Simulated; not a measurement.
# GdCu2: parallel and opposed starts, part 2 of 2

Does GdCu2 prefer parallel or opposed moments?

Plane-wave spin-polarised DFT; first run at PBE with U = 6 eV on Gd f; each input names its own settings.

So far, largest site moment (μB): step 2 (order 1, typed as ferro ++) 7.13; step 3 (start 2: antiferro +−) 7.10; step 4 (order 3, typed as antiferro q=(1/2,1/2,1/2) +−−+) 7.10.

In doubt: warnings of the run leave room for a lower electronic state (step 6), so energies may not be the lowest and differences between runs may mislead.

### Step 6. Start 5: antiferro q=(1/2,1/2,1/2) +−+−

Level of this step: PBE with U = 6 eV on Gd f; plane-wave spin-polarised DFT, collinear, default PAW files, self-consistent single point.

A self-consistent run from these starting moments shows which magnetic state they lead to.

The cell is doubled to 12 atoms to hold this order.

File input.yaml:

```yaml
crystal:
  lattice:
    - [-4.30344967, 6.8823139304, 7.2733244204]
    - [0.0, 0.0, 7.2733244204]
    - [0.0, 6.8823139304, 0.0]
  atoms:
    - { symbol: Gd, position: [0.5, 0.9566358, 0.75], spin: 7.0 }
    - { symbol: Gd, position: [0.0, 0.9566358, 0.75], spin: -7.0 }
    - { symbol: Gd, position: [0.0, 0.0433642, 0.25], spin: 7.0 }
    - { symbol: Gd, position: [0.5, 0.0433642, 0.25], spin: -7.0 }
    - { symbol: Cu, position: [0.0, 0.33500907, 0.55399405] }
    - { symbol: Cu, position: [0.5, 0.33500907, 0.55399405] }
    - { symbol: Cu, position: [0.5, 0.66499093, 0.44600595] }
    - { symbol: Cu, position: [0.0, 0.66499093, 0.44600595] }
    - { symbol: Cu, position: [0.0, 0.66499093, 0.05399405] }
    - { symbol: Cu, position: [0.5, 0.66499093, 0.05399405] }
    - { symbol: Cu, position: [0.5, 0.33500907, 0.94600595] }
    - { symbol: Cu, position: [0.0, 0.33500907, 0.94600595] }
magnetization:
  spin_polarized: true
kpoints:
  mp_grid: { grid: [6, 12, 12] }
hamiltonian:
  xc: pbe
  hubbard: { sites: [{ species: Gd, l: f, u_eff: 6.0 }] }
scf:
  occupations: { method: fermi_dirac, width: 0.1 }
checkpoint:
  write: ground.run
  compress: false
  write_wavefunctions: false
  write_every: 100000
```

Started as:

```console
$ dft run input.yaml --threads 4 --pin off --max-ram 8192MiB --backend cpu --events-out ev --progress --plain --runs-dir out
```

Numbers of over 12 decimals in the logs are rounded to 6 here.

The program printed:

```text
[...]
Crystal: 12 atoms, lattice volume = 215.419 Å³
Basis set: ecut = 420 eV, 4225 PW (Γ), FFT grids on a1−a2−a3, a2, a3
Bands: 152, of which v1, the nominal top of the filled ones, is band 112 counted from 1 (111 counted from 0)
Symmetry: 8 space group operations
[...]
k-points: 172 of 864
[...]
Starting moments: Σ|m| = 28 μB on 4 of 12 sites
[...]
Free energy (F): -90332.696948 eV
[...]
Internal energy: -90332.457275 eV  (E = F + TS)
E sigma→0 (E₀):  -90332.577111 eV
Entropy (-TS):   -0.239673 eV (-19.973 meV/atom)
Fermi energy:    15.085040 eV
[...]
Occupation matrices written to <dir>
[key lines of the parts left out:]
SCF converged after 15 iterations
Magnetization: 0.0000 μB (112.0000 up, 112.0000 down)
```

Wall time 4.7 min (4 threads of Arm Neoverse V1, shared host); peak memory 6.4 GiB.

The run ends antiferromagnetic, with moments up to 7.10 μB, 1.96 meV an atom above the first run in free energy.

### Step 7. Order 6, typed as antiferro q=(0,0,1/2) +−+−

The cell is doubled to 12 atoms to hold this order.

This run holds the same structure in another cell (a 10.899 → 5.449 Å, b 7.273 → 5.449 Å, c 6.882 → 10.899 Å, α 90.0 → 133.5°, β 50.8 → 101.7°, γ 48.1 → 96.3°).

input.yaml, the sections that differ from step 6:

```yaml
crystal:
  lattice:
    - [-2.151724835, 3.4411569652, 3.6366622102]
    - [2.151724835, -3.4411569652, 3.6366622102]
    - [4.30344967, 6.8823139304, -7.2733244204]
  atoms:
    - { symbol: Gd, position: [0.7066358, 0.9566358, 0.375], spin: 7.0 }
    - { symbol: Gd, position: [0.7066358, 0.9566358, 0.875], spin: -7.0 }
    - { symbol: Gd, position: [0.2933642, 0.0433642, 0.125], spin: 7.0 }
    - { symbol: Gd, position: [0.2933642, 0.0433642, 0.625], spin: -7.0 }
    - { symbol: Cu, position: [0.88900312, 0.33500907, 0.276997025] }
    - { symbol: Cu, position: [0.88900312, 0.33500907, 0.776997025] }
    - { symbol: Cu, position: [0.11099688, 0.66499093, 0.223002975] }
    - { symbol: Cu, position: [0.11099688, 0.66499093, 0.723002975] }
    - { symbol: Cu, position: [0.71898498, 0.66499093, 0.026997025] }
    - { symbol: Cu, position: [0.71898498, 0.66499093, 0.526997025] }
    - { symbol: Cu, position: [0.28101502, 0.33500907, 0.473002975] }
    - { symbol: Cu, position: [0.28101502, 0.33500907, 0.973002975] }
kpoints:
  mp_grid: { grid: [12, 12, 6] }
# magnetization, hamiltonian, scf, checkpoint: as in step 6
```

The program printed:

```text
Gd: projections on atomic orbitals take those of the free atom [Kr 4d10] 4f7 5s2 5p6 5d1 6s2, of charge +0.00 (hamiltonian.pseudopotentials.projection_atoms); the dataset's partial waves leave at most 2.5e-4 of an orbital's norm unspanned inside its sphere
Cu: projections on atomic orbitals take those of the free atom [Ne] 3s2 3p6 3d10 4s1, of charge +0.00 (hamiltonian.pseudopotentials.projection_atoms); the dataset's partial waves leave at most 2.0e-6 of an orbital's norm unspanned inside its sphere
Engine: dft, aarch64-unknown-linux-gnu
Pseudopotentials: kind: paw
[...]
with nothing else changed it takes a maximum of at least 12.93 GiB, with nothing to spare, and 14.22 GiB leaves up to a tenth: --max-ram 14.22GiB where that set the maximum, else more of the term that did, and with no share typed, where 14.22 GiB is over 0.88 of the host's memory or its container's limit, a share of 0.88 or more that holds the maximum too (--max-ram-frac F), where one does; The budget is ten eleventh [...]
```

The job ended after 34 s (4 threads; peak memory 4.5 GiB).

The program refused the input before any cycle.

The program's message: “Error: memory limit exceeded: the `cold-start seed` phase needs 12.93 GiB against the run's memory maximum of 8.00 GiB; largest carriers: wavefunctions 8.32 GiB, hubbard atomic tables 4.05 GiB, unmode …”

The program's reason: memory limit exceeded: the `cold-start seed` phase needs 12.93 GiB against the run's memory maximum of 8.00 GiB.

### Step 8. The states side by side

Lowest of the starts tried; no proof of the ground state. Ranking, by row:

```
                   typed order        final state  order kept  energy over the lowest (meV an atom)  energy (meV a magnetic atom)  largest moment (μB)  net moment (μB a cell)  atoms
                      ferro ++      ferromagnetic         yes                                     0                             0                7.125                    14.8      6
antiferro q=(1/2,1/2,1/2) +--+  antiferromagnetic         yes                                 1.653                          4.96                7.104                       0     12
                  antiferro +-  antiferromagnetic         yes                                 1.834                         5.501                7.099                       0      6
antiferro q=(1/2,1/2,1/2) +-+-  antiferromagnetic         yes                                 1.962                         5.885                  7.1                       0     12
```

### Step 9. Results

| Item | Value |
| --- | --- |
| lowest state found | ferromagnetic (typed ferro ++) |
| largest site moment in that state | 7.13 μB |
| net moment a cell in that state | 14.8 μB |
| next state | antiferromagnetic, 4.96 meV a magnetic atom higher |

Of the runs that finished, the ferromagnetic state from the start «ferro ++» lies lowest, with moments up to 7.13 μB, 5.0 meV a magnetic atom below the next, an antiferromagnetic state. The moments on Gd change by no more than 1 % between the orders, so they keep their size. Not in the ranking, since the run did not finish: «antiferro q=(0,1/2,0) +−−+» and «antiferro q=(0,0,1/2) +−+−». These are free energies at a smearing of 0.1 eV; extrapolated to zero width the step to the next state is 3.33 meV a magnetic atom.

**Limits.** Only free energies at a smearing of 0.1 eV are compared; with states at the Fermi level the differences shift at zero width. Only 4 distinct collinear end states were compared; further patterns, canted and longer-period orders are not in the ranking. The cell is a computed entry of a database, at its computed volume; whether it is the phase that this substance takes at low temperature was not checked, so the results belong to this structure alone. The 4f shell is half filled, so it carries no orbital moment to first order.

[Logs and program files are shortened in this print: banners, set-up blocks, solver, clock and traceback lines can be left out without a mark of their own.]

[Logs are printed without paths, hosts, clocks, repeated set-up lines and the standing remarks that a program may print on its own settings, such as how far it seeks lower states.]

[Hosts, paths, dates, database ids (printed as entryN), source tags and the programs' standing remarks are cut or masked in the printed files.]

[Where a cell is said to come from a database of computed structures, the database is the Materials Project.]
